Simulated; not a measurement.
# The self-interstitial Zn_i (4-fold void) in ZnP2O6 (C2/c) at charge 0, part 2 of 2

Wanted: the geometry of Zn_i (4-fold void) at charge 0 in ZnP2O6 (C2/c), and the states that it brings. We take a cell of 72 host atoms with 1 Zn put in.

Plane-wave PAW DFT, PBEsol; relaxation and single points of a defect supercell.

So far: Set-up; Relaxation, PBEsol.

## Step 2: Relaxation, PBEsol (continued)

Level of this step: plane-wave PAW DFT, PBEsol; relaxation of all atoms of a defect supercell.

The steps of the relaxation:

```
step  energy less that of the first step (eV)  largest force component (eV/Å)
   1                                   0.0000                          5.1325
   2                                  -2.4083                          3.2295
   3                                  -3.7852                          1.0173
   4                                  -4.0643                          0.4152
   5                                  -4.0659                          0.5326
   6                                  -4.1365                          0.1169
   7                                  -4.1415                          0.0512
   8                                  -4.1449                          0.0442
   9                                  -4.1506                          0.0865
  10                                  -4.1587                          0.1798
  11                                  -4.1693                          0.1792
  12                                  -4.1914                          0.2245
  13                                  -4.1928                          0.2899
  14                                  -4.1511                          0.2919
  15                                  -4.2087                          0.1575
  16                                  -4.1733                          0.2218
  17                                  -4.2144                          0.0518
  18                                  -4.2110                          0.1038
  19                                  -4.2166                          0.0282
  20                                  -4.2172                          0.0088
```

Relaxation steps 14, 16, 18 were tried and not accepted.

The atoms that moved most (Å, from the sites as typed, ahead of the random displacement, the mean shift of all atoms taken out):

```
atom      dx      dy      dz  length
 O37   0.495   0.053   0.286   0.575
Zn73  -0.289   0.408   0.171   0.528
 O41  -0.148   0.278  -0.082   0.325
 Zn5   0.124  -0.264  -0.076   0.301
 O65   0.164  -0.221   0.114   0.298
 P21   0.197  -0.044   0.113   0.231
  P9  -0.123   0.146  -0.062   0.200
 O53  -0.140   0.092  -0.095   0.193
```

The largest force component ends at 0.0088 eV/Å, within the tolerance of 0.02 eV/Å. The energy fell by 4.22 eV, counted from the randomly displaced start.

Neighbours of Zn73 at the end:

```
atom  distance (Å)
 O35         2.245
 O41         2.350
 Zn5         2.401
 O47         2.479
 O63         2.629
 O37         2.708
 O59         2.751
 O50         2.899
```

## Step 3: Single point

The relaxed structure is kept and the sampling changed to a 2×2×2 shifted mesh. This run also reports how far each state near the gap is spread.

The sampling is now a 2×2×2 shifted mesh.

File q0.point/input.yaml:

```yaml
crystal:
  checkpoint: "../q0.relax.run"
  host: checkpoint
basis:
  ecutwfc: 420
  xc_grid: 2
hamiltonian:
  xc: pbesol
kpoints:
  mp_grid: { grid: [2, 2, 2], shift: [0.5, 0.5, 0.5] }
scf:
  occupations: { method: fermi_dirac, width: 0.01 }
  max_iter: 100
output:
  forces: true
  eigenvalues: true
  charged_corrections:
    epsilon: [2.92, 3.0, 2.95]
    static_epsilon: [[6.07, 0.0, -0.33], [0.0, 7.97, 0.0], [-0.33, 0.0, 7.91]]
    defect_position: [0.968488, 0.281512, 0.218488]
  eigenstates: { localisation: true }
  populations: true
  band_densities: [{ bands: [v1, v1] }, { bands: [c1, c1] }]
  write_density: true
  write_potential: true
  volumetric_format: npy
  elf: true
checkpoint:
  read: "../q0.relax.run"
  write: "../q0.point.run"
  compress: false
  write_wavefunctions: false
  write_every: 100000
```

On the command line:

```
> dft run input.yaml --threads 4 --pin off --max-ram 7536MiB --backend cpu --events-out ev --progress --plain --runs-dir out
```

Numbers of over 12 decimals in the logs are rounded to 6 here.

What it wrote:

```text
[...]
crystal.checkpoint: the structure is that of <dir>, a `relax` run, at its step 20: its result, under pbesol at a charge of 0 e; 73 atoms read, 0 with a starting moment; crystal.structure_sha256 for this input is
[...]
Crystal: 73 atoms, lattice volume = 823.122 Å³
Basis set: ecut = 420 eV, 16069 PW (Γ), exchange–correlation on 144×128×180 points (8 copies of the dense FFT grid, shifted against one another)
Bands: 311, of which v1, the nominal top of the filled ones, is band 238 counted from 1 (237 counted from 0)
Symmetry: 1 space group operations
[...]
k-points: 4 of 8 (time reversal used)
[...]
Stability of the state it starts from, as read at its close in the unpolarized treatment: not read negative (Ritz values of 1 − χ₀K, real part plus size of imaginary part, from 1.1 to 1.4, by its mixing steps under no symmetry)
[...]
iter 1 solved again at ethr=6.67e-7 eV; its pass at ethr=3.10e-3 eV (dr2=3.17e-3 eV) is discarded
[...]
SCF iter   6: F=-68313.316709 eV  HF=-68313.316709 eV  |F-HF|=2.52e-9  |Δ(HF+E_count)|=   2.02e-7  Δρ=3.21e-6  dr2=9.41e-8  ethr=2.10e-11  ⟨swp⟩=13.2  Hψ=10531  notcnv=0
SCF 1 converged in 6 iterations: F = -68313.316709 eV  dr2 = 9.41e-8
[...]
SCF converged after 6 iterations
Free energy (F): -68313.316709 eV
[...]
Internal energy: -68313.316709 eV  (E = F + TS)
E sigma→0 (E₀):  -68313.316709 eV
Fermi energy:    8.955174 eV
[...]
--- Forces (eV/Å), atoms counted from 1 ---
  atom   1  Zn    -0.00514497    -0.01461761     0.00195276
  atom   2  Zn     0.00343063     0.00104205    -0.00331283
  [... 2 atoms left out ...]
  atom   5  Zn    -0.00393157    -0.02401461    -0.03175555
  [... 13 atoms left out ...]
  atom  19  P      0.01709954     0.02077242     0.00994077
  [... 15 atoms left out ...]
  atom  35  O     -0.00854937    -0.00846803    -0.02332841
  [... 1 atom left out ...]
  atom  37  O      0.01763583    -0.00945850     0.02767436
  [... 3 atoms left out ...]
  atom  41  O     -0.05120946     0.03940059    -0.00747268
  [... 5 atoms left out ...]
  atom  47  O      0.03845811     0.02441374    -0.00009681
  [... 7 atoms left out ...]
  atom  55  O      0.00906080    -0.00743769    -0.01559148
  [... 3 atoms left out ...]
  atom  59  O      0.02333110    -0.02107215     0.00133797
  [... 3 atoms left out ...]
  atom  63  O     -0.00719529    -0.00631382    -0.00458634
  [... 9 atoms left out ...]
  atom  73  Zn    -0.00398673    -0.01298482     0.02554836
  max |Σ_I F_I| component: 1.74e-4 eV/Å
--- Band table (eV) ---
[...]
[... further k-points left out ...]
--- Löwdin populations: 73 sites ---
  site symbol       q [e]
     0     Zn     10.4791
     1     Zn     10.4810
  [... 2 atoms left out ...]
     4     Zn     10.6880
  [... 13 atoms left out ...]
    18      P      2.8428
  [... 15 atoms left out ...]
    34      O      6.9083
  [... 1 atom left out ...]
    36      O      6.8582
  [... 3 atoms left out ...]
    40      O      6.9214
  [... 5 atoms left out ...]
    46      O      6.9205
  [... 7 atoms left out ...]
    54      O      6.7247
  [... 3 atoms left out ...]
    58      O      6.7262
  [... 3 atoms left out ...]
    62      O      6.7356
  [... 9 atoms left out ...]
    72     Zn     11.5227
  spilling = 0.015152 (of n_electrons = 476.000000)
--- Band densities, each state counted as filled ---
  window                                       electrons  max residual (eV)  cut levels
  bands: [v1, v1]                               2.000000             2.7e-9           0
  bands: [c1, c1]                               2.000000             4.5e-4           0
```

Run time: 86 s. Hardware: 4 threads of Intel Xeon Platinum 8259CL at 2.50GHz (Skylake/Cascade Lake), shared host; peak memory 4.7 GiB; 5.1 min of CPU time.

Under PBEsol at a 2×2×2 shifted mesh the largest force component on this structure is 0.05 eV/Å.

From eigenstates.tsv, first k-point; energies on the run's zero. The participation number counts the atoms that a state is spread over, of 73; bands count from 0.

```
spin  band  energy (eV)  occupation  participation  largest share on  share
both   232        4.438        2.00           32.6               O30   0.08
both   233        4.477        2.00           46.3               O41   0.04
both   234        4.499        2.00           33.8               O68   0.06
both   235        4.535        2.00           35.2               O33   0.06
both   236        4.612        2.00           20.8               Zn7   0.11
both   237        7.910        2.00            4.8              Zn73   0.42
both   238        9.956        0.00           61.1              Zn73   0.04
both   239       10.628        0.00           12.7               Zn5   0.21
both   240       11.029        0.00           55.0               P11   0.04
both   241       11.189        0.00           43.8               Zn4   0.08
both   242       11.239        0.00           56.4               P10   0.04
```

Under PBEsol at the first k-point of a 2×2×2 shifted mesh, the highest filled state is spread over 5 of 73 atoms, and the lowest empty one, 2.05 eV above it, is spread over 61 of 73 atoms.

Löwdin populations of the atoms near the centre, and their excess over far atoms of the same element, which can also hold differences between inequivalent host sites (the log counts sites from 0):

```
atom  distance from the centre (Å)  electrons  excess
Zn73                          0.53     11.523   1.042
 O35                          2.20      6.908   0.083
 O63                          2.34      6.736  -0.090
 O59                          2.36      6.726  -0.099
 O47                          2.58      6.920   0.095
 O37                          2.76      6.858   0.033
 Zn5                          2.80     10.688   0.208
 O55                          2.81      6.725  -0.101
```

Smooth density of the highest filled band in the ac plane at fractional y = 0.282, through the centre, with atoms of P and O and Zn within 0.45 Å of it.

Ten even steps from '_' (-0.04 Å⁻³) to '@' (0.13 Å⁻³), each cell a mean:
```
::::::::::::::::::::::::::::::::::::::::::::::::::::::::::
::::::::::::::::::::::::::::::::::::::::::::::::::::::::::
::::::::::::::::::::::::::::::::::::::::::::::::::::::::::
::::::::::::::::::::::::::::::::::::::::::::::::::::::::::
::::::::::::::::::::::::::::::::::::::::::::::::::::::::::
::::::::::::::::::::::::::::::::::::::::::::::::::::::::::
::::::::::::::::::::::::::::::::::::::::::::::::::::::::::
::::::::::::::::::::::::::::::::::::::::::::::::::::::::::
::::::::::::::::::::::::::::::::::::::::::::::::::::::::::
::::::::::::::::::::::::::::::::::::::::::::::::::::::::::
::::::::::::::::::::::::::::::::::::::::::::::::::::::::::
::::::::::::::::::::::::::::::::::::::::::::::::::::::::::
::::::::::::::::::::::::::::::::::::::::::::::::::::::::::
::::::::::::::::::::::::::::::::::::::::::::::::::::::::::
::::::::::::::::::::::::::::::::::::::::::::::::::::::::::
::::::::::::::::::::::::::::::::::::::::::::::::::::::::::
==--::::::::::::::::::::::::::::::::::::::::::::::--==++==
####**==--::::::::::::::::::::::::::::::::::::::--==**####
__::%%%%++--::::::::::::::::::::::::::::::::::::::--**%%++
--__++@@%%++--::::::::::::::::::::::::::::::::::::::==**%%
%%@@@@@@%%++--::::::::::::::::::::::::::::::::::::::::--**
==++******==--::::::::::::::::::::::::::::::::::::::::::::
::::--------::::::::::::::::::::::::::::::::::::::::::::::
::::::::::::::::::::::::::::::::::::::::::::::::::::::::::
```
Columns run along a (10.2 Å), rows up along c (13.2 Å). Atoms in or near the plane, at fractional coordinates: P at (0.94, 0.47), P at (0.94, 0.96), O at (0.66, 0.34), O at (0.66, 0.85), O at (0.52, 0.05), O at (0.52, 0.55), Zn at (0.02, 0.21).

Smooth density of the lowest empty band in the ac plane at fractional y = 0.282, through the centre, with atoms of P and O and Zn within 0.45 Å of it.

Ten even steps from '_' (0.01 × 1e-2 Å⁻³) to '@' (2.07 × 1e-2 Å⁻³), each cell a mean:
```
..____________________________..____....__________....__..
__________......__________________________________________
__________________________________::++--__________________
__________________________________..++**..________________
______________..--..______________________________________
__________________________________________________________
____________......________________________________________
______________........____________________________________
________________......____________________________________
__________________....____..==++..________________________
____________________..______==@@++________________......__
..____________________________....__....________......::--
--..________________________........::::..________::....--
--::______________________________________________..::::::
__________________________________..****..______....______
______________..::__________________==##--______..::....__
..______________--..____________________________::--====::
::::..__________________________________________..--++**==
__::::::......____________________________________::==**::
....::----::::....__________________________________..----
::::::------::::....____________________________________::
__..................________..::________________..________
____________________________::**--________________......__
..______________________________..______________......::::
```
Columns run along a (10.2 Å), rows up along c (13.2 Å). Atoms in or near the plane, at fractional coordinates: P at (0.94, 0.47), P at (0.94, 0.96), O at (0.66, 0.34), O at (0.66, 0.85), O at (0.52, 0.05), O at (0.52, 0.55), Zn at (0.02, 0.21).

Electrostatic potential energy in the ac plane at fractional y = 0.282, through the centre, with atoms of P and O and Zn within 0.45 Å of it. With pseudopotentials it is smooth inside the atoms' cores, unlike the true potential.

Ten even steps from '_' (-36 eV) to '@' (13 eV), each cell a mean:
```
==##%%@@@@@@@@@@@@@@@@@@@@@@%%**--::==##%%@@@@@@%%--______
==##%%@@@@@@%%@@@@@@@@@@@@@@@@%%##++++**%%@@@@@@@@%%**--::
++##@@@@@@@@%%%%@@@@@@@@@@@@@@@@%%==..::**@@@@@@@@@@@@%%**
%%@@@@@@@@@@%%****%%@@@@@@@@@@@@@@**..__..##@@@@@@@@@@@@@@
@@@@@@@@@@@@%%++::==%%@@@@@@@@@@@@@@##++==##@@@@@@@@@@@@@@
@@@@@@@@@@@@@@%%####%%@@@@@@@@@@@@@@@@@@@@@@@@@@@@@@@@@@@@
@@@@@@@@@@@@@@@@@@@@@@@@@@@@@@@@@@@@@@@@@@@@@@@@@@@@@@@@@@
@@@@@@@@@@@@%%%%%%@@@@@@@@@@@@@@@@@@@@@@@@@@@@@@@@@@@@@@@@
@@@@@@@@@@@@%%%%%%%%@@@@@@%%%%@@@@@@@@@@@@@@@@%%**##@@@@@@
@@@@@@@@@@@@@@@@%%%%@@@@@@==..::##@@@@@@@@@@@@%%++==##%%@@
@@@@@@@@@@@@@@@@@@@@@@@@@@##::__::##@@@@@@@@@@%%**==--++##
**%%@@@@@@@@@@@@@@@@@@@@@@%%##==::++##%%@@@@@@%%**______::
--##%%@@@@@@@@@@@@@@@@@@@@@@%%**--::==##%%@@@@@@%%--______
==##%%@@@@@@%%@@@@@@@@@@@@@@@@%%**++==**%%@@@@@@@@%%**--::
##%%@@@@@@@@%%%%@@@@@@@@@@@@@@@@%%==__..++@@@@@@@@@@@@%%##
@@@@@@@@@@@@%%****%%@@@@@@@@@@@@@@##::__..**@@@@@@@@@@@@@@
@@@@@@@@@@@@%%++::++%%@@@@@@@@@@@@@@%%**++##@@@@@@@@@@%%%%
==**%%@@@@@@@@%%####%%@@@@@@@@@@@@@@@@@@@@@@@@@@@@@@%%**==
__..--##@@@@@@@@@@@@@@@@@@@@@@@@@@@@@@@@@@@@@@@@@@@@%%++..
..__..++%%%%%%%%@@@@@@@@@@@@@@@@@@@@@@@@@@@@@@@@@@@@@@%%==
**++++**%%@@%%%%%%@@@@@@@@%%%%@@@@@@@@@@@@@@@@##**##%%@@%%
@@@@@@@@@@@@@@@@@@@@@@@@%%--..--##@@@@@@@@@@@@%%==--**%%@@
@@@@@@@@@@@@@@@@@@@@@@@@@@**..__::%%@@@@@@@@@@%%**====**%%
##%%@@@@@@@@@@@@@@@@@@@@@@%%##==--++##%%@@@@@@%%**______--
```
Columns run along a (10.2 Å; values clipped at the 3rd and 97th percentile), rows up along c (13.2 Å). Atoms in or near the plane, at fractional coordinates: P at (0.94, 0.47), P at (0.94, 0.96), O at (0.66, 0.34), O at (0.66, 0.85), O at (0.52, 0.05), O at (0.52, 0.55), Zn at (0.02, 0.21).

From the caveats of place-levels on the PBEsol run of this state at a 2×2×2 shifted mesh, each cut to its opening words:

- charge 0: its displacements don't fall off away from the defect: farther atoms stand 0.077 Å off the host's places

## Step 4: Summary of results

| Quantity | Value |
| --- | --- |
| charge | 0 |
| total moment | none, the run has no spin polarisation |
| energy gained in the first finished relaxation of this state as set up | 4.22 eV, from the start as set up |
| largest displacement from the places given at the start | 0.57 Å |
| neighbours of Zn73 | O 2.25, O 2.35, Zn 2.40, O 2.48, O 2.63, O 2.71, O 2.75 Å |
| highest filled state at the first k-point | spread over 5 of 73 atoms |
| lowest empty state at the first k-point | 2.05 eV above it, spread over 61 of 73 atoms |

**Reading.** At charge 0 the cell relaxes by 4.22 eV from its start (a figure that depends in part on that start) in its first finished relaxation; after the last one (PBEsol) atoms stand up to 0.57 Å from the places given at the start; at the first k-point the highest filled state is spread over 5 of 73 atoms and the lowest empty one lies 2.05 eV above it. place-levels (PBEsol) holds charge 0 at 0 μB, and puts (+1/0) at 3.69 eV (no change of the lowest state) and (0/−1) at 4.87 eV (with band filling) above the valence top, with a gap of 4.82 eV. The energy fell by 4.217 eV from the randomly displaced start; against the sites as typed, O37 ends farthest off, by 0.57 Å, once the mean shift is taken out. What this leaves open: PBEsol makes the gap too small and tends to spread out bound carriers.

[Logs are printed without paths, hosts, clocks, repeated set-up lines and the standing remarks that a program may print on its own settings, such as how far it seeks lower states.]

[Hosts, paths, dates, database ids (printed as entryN), source tags and the programs' standing remarks are cut or masked in the printed files.]

[A defect's name tells the site on which it was built; relaxed atoms can leave that site.]

[For some hosts the program warned that the k-mesh of the response run may be too coarse for force constants and the static dielectric constant; such warnings are not shown here.]
